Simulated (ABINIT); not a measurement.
# Calcium (Fm-3m): phonons and their coupling to the electrons, part 3 of 5

Wanted: the coupling constant λ of Calcium (Fm-3m) at ambient pressure.

ABINIT 10.8.3; DFT PBEsol, scalar-relativistic, plane waves, PseudoDojo norm-conserving pseudopotentials.

So far. Step 3 (Relaxing the cell and atoms): The volume changes by -6.9 % in this run and stands -6.9 % from the first cell. Step 4 (Self-consistent run for the response): The cell stands at -0.38 GPa: the relaxation ran with a smoothed and higher cutoff, and the difference is a stress of the finite basis. The relaxed cell has a = 5.457 Å (conventional setting).

### Step 7. Interpolated phonon bands

anaddb transforms the dynamical matrices to force constants and back along the path; points of the mesh come back as solved, but for the sum rule and, in polar crystals, the LO-TO term at Γ; the rest is interpolation.

Input file anaddb.abi:

```
ddb_filepath "all_DDB"
output_file "anaddb.abo"
outdata_prefix "anaddb"
ifcflag 1
ngqpt 4 4 4
nqshft 1
q1shft 0.0 0.0 0.0
asr 1
chneut 0
dipdip 0
dipquad 0
quadquad 0
enunit 0
eivec 0
nph1l 62
qph1l 
    0.0 0.0 0.0 1.0
    0.05 0.0 0.05 1.0
    0.1 0.0 0.1 1.0
    0.15 0.0 0.15 1.0
    0.2 0.0 0.2 1.0
    0.25 0.0 0.25 1.0
    0.3 0.0 0.3 1.0
    0.35 0.0 0.35 1.0
    0.4 0.0 0.4 1.0
    0.45 0.0 0.45 1.0
    0.5 0.0 0.5 1.0
    0.5125 0.025 0.5125 1.0
    0.525 0.05 0.525 1.0
    0.5375 0.075 0.5375 1.0
    0.55 0.1 0.55 1.0
    0.5625 0.125 0.5625 1.0
    0.575 0.15 0.575 1.0
    0.5875 0.175 0.5875 1.0
    0.6 0.2 0.6 1.0
    0.6125 0.225 0.6125 1.0
    0.625 0.25 0.625 1.0
    0.375 0.375 0.75 1.0
    0.3375 0.3375 0.675 1.0
    0.3 0.3 0.6 1.0
    0.2625 0.2625 0.525 1.0
    0.225 0.225 0.45 1.0
    0.1875 0.1875 0.375 1.0
    0.15 0.15 0.3 1.0
    0.1125 0.1125 0.225 1.0
    0.075 0.075 0.15 1.0
    0.0375 0.0375 0.075 1.0
    0.0 0.0 0.0 1.0
    0.05 0.05 0.05 1.0
    0.1 0.1 0.1 1.0
    0.15 0.15 0.15 1.0
    0.2 0.2 0.2 1.0
    0.25 0.25 0.25 1.0
    0.3 0.3 0.3 1.0
    0.35 0.35 0.35 1.0
    0.4 0.4 0.4 1.0
    0.45 0.45 0.45 1.0
    0.5 0.5 0.5 1.0
    0.5 0.475 0.525 1.0
    0.5 0.45 0.55 1.0
    0.5 0.425 0.575 1.0
    0.5 0.4 0.6 1.0
    0.5 0.375 0.625 1.0
    0.5 0.35 0.65 1.0
    0.5 0.325 0.675 1.0
    0.5 0.3 0.7 1.0
    0.5 0.275 0.725 1.0
    0.5 0.25 0.75 1.0
    0.5 0.225 0.725 1.0
    0.5 0.2 0.7 1.0
    0.5 0.175 0.675 1.0
    0.5 0.15 0.65 1.0
    0.5 0.125 0.625 1.0
    0.5 0.1 0.6 1.0
    0.5 0.075 0.575 1.0
    0.5 0.05 0.55 1.0
    0.5 0.025 0.525 1.0
    0.5 0.0 0.5 1.0
```

Input file mrgddb.in:

```
all_DDB
merged
8
dfpt_gammao_DDB
dfpt_qo_DS1_DDB
dfpt_qo_DS2_DDB
dfpt_qo_DS3_DDB
dfpt_qo_DS4_DDB
dfpt_qo_DS5_DDB
dfpt_qo_DS6_DDB
dfpt_qo_DS7_DDB
```

Run with:

```
mrgddb < mrgddb.in > mrgddb.log
OMP_NUM_THREADS=1 anaddb anaddb.abi > anaddb.log
```

Numbers of over 12 decimals in the logs are rounded to 6 here.

anaddb.abo, the main output file:

```text
[banners, grids, parts of the stress and lines that vanish by symmetry left out]
-outvars_anaddb: echo values of input variables ----------------------

 Flags :
[...]
Phonon wavevector (reduced coordinates) :  0.00000  0.00000  0.00000
 Phonon energies in Hartree :
[...]
Phonon frequencies in cm-1    :
-  0.000000E+00  0.000000E+00  0.000000E+00
[...]
Phonon wavevector (reduced coordinates) :  0.05000  0.00000  0.05000
 Phonon energies in Hartree :
[...]
Phonon frequencies in cm-1    :
-  2.028364E+01  2.028364E+01  2.291468E+01
[...]
Phonon wavevector (reduced coordinates) :  0.10000  0.00000  0.10000
 Phonon energies in Hartree :
[...]
Phonon frequencies in cm-1    :
-  4.002653E+01  4.002653E+01  4.589883E+01
[...]
Phonon wavevector (reduced coordinates) :  0.15000  0.00000  0.15000
 Phonon energies in Hartree :
[...]
Phonon frequencies in cm-1    :
-  5.877599E+01  5.877599E+01  6.886302E+01
[...]
Phonon wavevector (reduced coordinates) :  0.20000  0.00000  0.20000
 Phonon energies in Hartree :
[...]
Phonon frequencies in cm-1    :
-  7.616569E+01  7.616569E+01  9.142445E+01
  Phonon wavevector (reduced coordinates) :  0.25000  0.00000  0.25000
 Phonon energies in Hartree :
[...]
Phonon frequencies in cm-1    :
-  9.183279E+01  9.183279E+01  1.128554E+02
  Phonon wavevector (reduced coordinates) :  0.30000  0.00000  0.30000
 Phonon energies in Hartree :
[...]
Phonon frequencies in cm-1    :
-  1.053538E+02  1.053538E+02  1.321682E+02
  Phonon wavevector (reduced coordinates) :  0.35000  0.00000  0.35000
 Phonon energies in Hartree :
[...]
Phonon frequencies in cm-1    :
-  1.162813E+02  1.162813E+02  1.483171E+02
  Phonon wavevector (reduced coordinates) :  0.40000  0.00000  0.40000
 Phonon energies in Hartree :
[...]
Phonon frequencies in cm-1    :
-  1.242536E+02  1.242536E+02  1.604189E+02
  Phonon wavevector (reduced coordinates) :  0.45000  0.00000  0.45000
 Phonon energies in Hartree :
[...]
Phonon frequencies in cm-1    :
-  1.290724E+02  1.290724E+02  1.678803E+02
  Phonon wavevector (reduced coordinates) :  0.50000  0.00000  0.50000
 Phonon energies in Hartree :
[...]
Phonon frequencies in cm-1    :
-  1.306799E+02  1.306799E+02  1.703967E+02
  Phonon wavevector (reduced coordinates) :  0.51250  0.02500  0.51250
 Phonon energies in Hartree :
[...]
Phonon frequencies in cm-1    :
-  1.305083E+02  1.307577E+02  1.702982E+02
  Phonon wavevector (reduced coordinates) :  0.52500  0.05000  0.52500
 Phonon energies in Hartree :
[...]
Phonon frequencies in cm-1    :
-  1.299948E+02  1.309903E+02  1.700016E+02
  Phonon wavevector (reduced coordinates) :  0.53750  0.07500  0.53750
 Phonon energies in Hartree :
[...]
Phonon frequencies in cm-1    :
-  1.291431E+02  1.313743E+02  1.695039E+02
[...]
Phonon wavevector (reduced coordinates) :  0.50000  0.17500  0.67500
 Phonon energies in Hartree :
[...]
Phonon frequencies in cm-1    :
-  1.148612E+02  1.423543E+02  1.607602E+02
  Phonon wavevector (reduced coordinates) :  0.50000  0.15000  0.65000
 Phonon energies in Hartree :
[...]
Phonon frequencies in cm-1    :
-  1.178237E+02  1.395258E+02  1.632684E+02
  Phonon wavevector (reduced coordinates) :  0.50000  0.12500  0.62500
 Phonon energies in Hartree :
[...]
Phonon frequencies in cm-1    :
-  1.210077E+02  1.369869E+02  1.654339E+02
  Phonon wavevector (reduced coordinates) :  0.50000  0.10000  0.60000
 Phonon energies in Hartree :
[...]
Phonon frequencies in cm-1    :
-  1.240945E+02  1.348056E+02  1.672221E+02
  Phonon wavevector (reduced coordinates) :  0.50000  0.07500  0.57500
 Phonon energies in Hartree :
[...]
Phonon frequencies in cm-1    :
-  1.268016E+02  1.330410E+02  1.686150E+02
  Phonon wavevector (reduced coordinates) :  0.50000  0.05000  0.55000
 Phonon energies in Hartree :
[...]
Phonon frequencies in cm-1    :
-  1.289009E+02  1.317425E+02  1.696070E+02
  Phonon wavevector (reduced coordinates) :  0.50000  0.02500  0.52500
 Phonon energies in Hartree :
[...]
Phonon frequencies in cm-1    :
-  1.302268E+02  1.309476E+02  1.701997E+02
  Phonon wavevector (reduced coordinates) :  0.50000  0.00000  0.50000
 Phonon energies in Hartree :
[...]
Phonon frequencies in cm-1    :
-  1.306799E+02  1.306799E+02  1.703967E+02
-
```

Run time: 0.53 s. Hardware: 1 thread of Arm Neoverse V1, shared host.

Read from the output:

- lowest frequency on the path: 0 cm⁻¹

Anaddb. The phonon branches at the labelled points (cm⁻¹):

| point | branch 1 | branch 2 | branch 3 |
| --- | --- | --- | --- |
| Γ | 0 | 0 | 0 |
| halfway | 92 | 92 | 113 |
| X | 131 | 131 | 170 |
| halfway | 126 | 133 | 168 |
| U | 114 | 137 | 160 |
| jump to K | 114 | 137 | 160 |
| halfway | 53 | 99 | 124 |
| Γ | 0 | 0 | 0 |
| halfway | 54 | 54 | 118 |
| L | 78 | 78 | 157 |
| halfway | 95 | 121 | 156 |
| W | 110 | 152 | 152 |
| halfway | 121 | 137 | 165 |
| X | 131 | 131 | 170 |

The phonon branches as a text plot (rows in cm⁻¹):

```
    167 |           *****                                     ***
    160 |         **     **                      ****       **
    153 |                  *                   **    *******
    146 |        *                            *            **
    138 |                ******                         *    *
    131 |       *   *****    ***             *         *      ***
    124 |         **   **       *                     *       *
    117 |        *       **    *            *               **
    110 |      *                 *                   *   ***
    103 |       *          *                           **
     96 |                   *   *          *        * *
     89 |    ***                  **               ***
     82 |                    **  *                **
     75 |    **                           *    ***
     67 |   *                  *              *
     60 |   *                     ***        *
     53 |                       *        *  *
     46 |  *                               *
     39 |  *                     *  *
     32 |                            *    *
     25 | *                       ** *  **
     18 | *                         *
     11 |                            *  *
      4 |*                            **
         Γ           X  U|K            Γ         L        W     X
```

All branches are real along the path.

### Step 8. Density of states

Sums over the zone need many more wavevectors than were solved, so the interpolation is sampled on a dense mesh.

Input file anaddb.abi:

```
ddb_filepath "all_DDB"
output_file "anaddb.abo"
outdata_prefix "anaddb"
ifcflag 1
ngqpt 4 4 4
nqshft 1
q1shft 0.0 0.0 0.0
asr 1
chneut 0
dipdip 0
dipquad 0
quadquad 0
prtdos 2
ng2qpt 14 14 14
dosdeltae 4.5563e-06
ntemper 11
temperinc 100.0
tempermin 0.0
```

Run with:

```
OMP_NUM_THREADS=1 anaddb anaddb.abi > anaddb.log
```

anaddb.abo, the main output file:

```text
[banners, grids, parts of the stress and lines that vanish by symmetry left out]
-outvars_anaddb: echo values of input variables ----------------------

 Flags :
     ifcflag         1
 Miscellaneous information :
         asr         1
      chneut         0
 Interatomic Force Constants Inputs :
      dipdip         0
     dipquad         0
    quadquad         0
      ifcana         0
      ifcout         0
 Description of grid 1 :
        brav         1
       ngqpt         4         4         4
      nqshft         1
      q1shft
                     0.00000000E+00  0.00000000E+00  0.00000000E+00
 Phonon DOS information :
   dosdeltae  4.55630000E-06
    dossmear  4.55633525E-06
 Description of grid 2 (Fourier interp. or BZ sampling):
      ng2qpt        14        14        14
      ngrids         4
      q2shft         0.00000000E+00  0.00000000E+00  0.00000000E+00

================================================================================

 read the DDB information and perform some checks

  ==== Info on the Cryst% object ====
 Real(R)+Recip(G) space primitive vectors, cartesian coordinates (Bohr,Bohr^-1):
 R(1)=  0.0000000  5.1559371  5.1559371  G(1)= -0.0969756  0.0969756  0.0969756
 R(2)=  5.1559371  0.0000000  5.1559371  G(2)=  0.0969756 -0.0969756  0.0969756
 R(3)=  5.1559371  5.1559371  0.0000000  G(3)=  0.0969756  0.0969756 -0.0969756
 Unit cell volume ucvol=  2.7412765E+02 bohr^3
 Angles (23,13,12)=  6.00000000E+01  6.00000000E+01  6.00000000E+01 degrees
 Time-reversal symmetry is present
 Reduced atomic positions [iatom, xred, symbol]:
    1)    0.0000000  0.0000000  0.0000000  Ca

 DDB file with 8 blocks has been read.

================================================================================

 Calculation of the interatomic forces

       Homogeneous q point set in the B.Z.
 Grid q points  :       64
  1)   0.00000000E+00  0.00000000E+00  0.00000000E+00
  2)   2.50000000E-01  0.00000000E+00  0.00000000E+00
  3)   5.00000000E-01  0.00000000E+00  0.00000000E+00
  4)  -2.50000000E-01  0.00000000E+00  0.00000000E+00
  5)   0.00000000E+00  2.50000000E-01  0.00000000E+00
  6)   2.50000000E-01  2.50000000E-01  0.00000000E+00
  7)   5.00000000E-01  2.50000000E-01  0.00000000E+00
  8)  -2.50000000E-01  2.50000000E-01  0.00000000E+00
  9)   0.00000000E+00  5.00000000E-01  0.00000000E+00
 10)   2.50000000E-01  5.00000000E-01  0.00000000E+00
 11)   5.00000000E-01  5.00000000E-01  0.00000000E+00
 12)  -2.50000000E-01  5.00000000E-01  0.00000000E+00
 13)   0.00000000E+00 -2.50000000E-01  0.00000000E+00
 14)   2.50000000E-01 -2.50000000E-01  0.00000000E+00
[...]
58)   2.50000000E-01  5.00000000E-01 -2.50000000E-01
 59)   5.00000000E-01  5.00000000E-01 -2.50000000E-01
 60)  -2.50000000E-01  5.00000000E-01 -2.50000000E-01
 61)   0.00000000E+00 -2.50000000E-01 -2.50000000E-01
 62)   2.50000000E-01 -2.50000000E-01 -2.50000000E-01
 63)   5.00000000E-01 -2.50000000E-01 -2.50000000E-01
 64)  -2.50000000E-01 -2.50000000E-01 -2.50000000E-01

 The interatomic forces have been obtained

================================================================================

 Calculation of phonon density of states

 Average speed of sound partial sums:     0.1408630146E-02 (at units)
-                                   =           3.0816 [km/s]

 Debye frequency from partial sums:     0.8452068822E-03 (Ha)
-                                 =     0.5561194132E+01 (THz)
-Debye temperature from partial sums:     0.2668952242E+03 (K)

 Average speed of sound:     0.1378610296E-02 (at units)
-                      =           3.0160 [km/s]

 Debye frequency from DOS:     0.8271943585E-03 (Ha)
-                        =     0.5442677420E+01 (THz)
-Debye temperature from DOS:     0.2612073191E+03 (K)

-
```

Elapsed: 0.57 s, on 1 thread.

Read from the output:

- share of modes beyond 3i cm⁻¹ on the dense interpolated mesh: 0
- zero-point energy per atom: 21.25 meV
- heat capacity at 300 K: 24.28 J/(mol atoms K)
- vibrational entropy at 300 K: 41.49 J/(mol atoms K)

The phonon density of states has structure finer than the step of the table below, so its rows give means over 10 cm⁻¹, whole bins alone (the curve runs from -30 to 200 cm⁻¹). Peaks (cm⁻¹: height): 109.0: 0.0350, 155.0: 0.0780.

Tetrahedra. Phonon density of states against wavenumber; means over each step:

| wavenumber (cm⁻¹) | phonon density of states (1/cm⁻¹/cell) |
| --- | --- |
| 0 | 4.5e-6 |
| 10 | 1.1e-4 |
| 20 | 7.8e-4 |
| 30 | 0.00211 |
| 40 | 0.00377 |
| 50 | 0.0059 |
| 60 | 0.00896 |
| 70 | 0.0135 |
| 80 | 0.0227 |
| 90 | 0.0274 |
| 100 | 0.0311 |
| 110 | 0.0326 |
| 120 | 0.0273 |
| 130 | 0.0290 |
| 140 | 0.0273 |
| 150 | 0.0395 |
| 160 | 0.0254 |
| 170 | 0.00242 |
| 180 | 0 |

Harmonic thermodynamic functions per atom, summed over the density of states scaled to three modes an atom; melting is ignored. Thermodynamic functions:

| T (K) | F_vib (meV/atom) | S (J/mol-atom/K) | C_V (J/mol-atom/K) |
| --- | --- | --- | --- |
| 0 | 21.25 | 0 | 0 |
| 50 | 20.42 | 5.493 | 11.27 |
| 100 | 14.64 | 16.54 | 19.83 |
| 200 | -11.1 | 31.79 | 23.5 |
| 300 | -49.39 | 41.49 | 24.28 |
| 400 | -96.2 | 48.53 | 24.57 |
| 500 | -149.4 | 54.02 | 24.7 |
| 600 | -207.8 | 58.54 | 24.78 |
| 700 | -270.6 | 62.36 | 24.82 |
| 800 | -336.9 | 65.67 | 24.85 |
| 900 | -406.6 | 68.6 | 24.87 |
| 1000 | -479 | 71.22 | 24.88 |

At 300 K the heat capacity has reached 97 % of the Dulong-Petit value.

### Step 9. Levels on a dense mesh

The coupling is a sum over pairs of states at the Fermi level and needs a much denser mesh than the density does.

Input file nscf.abi:

```
# bands on a dense mesh
iscf -2
getden_filepath "gso_DEN"
tolwfr 1.0d-16
nbdbuf 2
prtwf 1

# basis, mesh and filling
ecut 28.0
ngkpt 16 16 16
nshiftk 1
shiftk 0.0 0.0 0.0
istwfk *1
occopt 7
tsmear 0.01
nband 11
nstep 100
diemac 1000000.0
prtebands 0
prtgsr 0

# cell and atoms
acell 3*1.0 Angstrom
rprim 
    0.0 2.728404434 2.728404434
    2.728404434 0.0 2.728404434
    2.728404434 2.728404434 0.0
ntypat 1
znucl 20
natom 1
typat 1
xred 
    0.0 0.0 0.0
pp_dirpath "./pseudo"
pseudos "Ca.upf"
```

Run with:

```
OMP_NUM_THREADS=1 mpirun -n 4 abinit nscf.abi > nscf.log
```

nscf.abo, the main output file:

```text
[banners, grids, parts of the stress and lines that vanish by symmetry left out]
- input  file    -> nscf.abi
- output file    -> nscf.abo
- root for input  files -> nscfi
[...]
Symmetries : space group Fm -3 m (#225); Bravais cF (face-center cubic)
[...]
mpw =        1964          nfft =       46656          nkpt =         145
[...]
== DATASET  1 ==================================================================
[...]
cutoff_energies: {ecut:  28.0, pawecutdg:  -1.0, }
[...]
-outvars: echo values of variables after computation
            acell      1.8897261259E+00  1.8897261259E+00  1.8897261259E+00 Bohr
================================================================================
```

It took 28 s on 4 MPI ranks.

[end of part 3 of 5]

[Host names and launcher messages were left out of these logs when they were recorded.]

[Logs are printed without paths, hosts, clocks, repeated set-up lines and the standing remarks that a program may print on its own settings, such as how far it seeks lower states.]

[Hosts, paths, dates, database ids (printed as entryN), source tags and the programs' standing remarks are cut or masked in the printed files.]
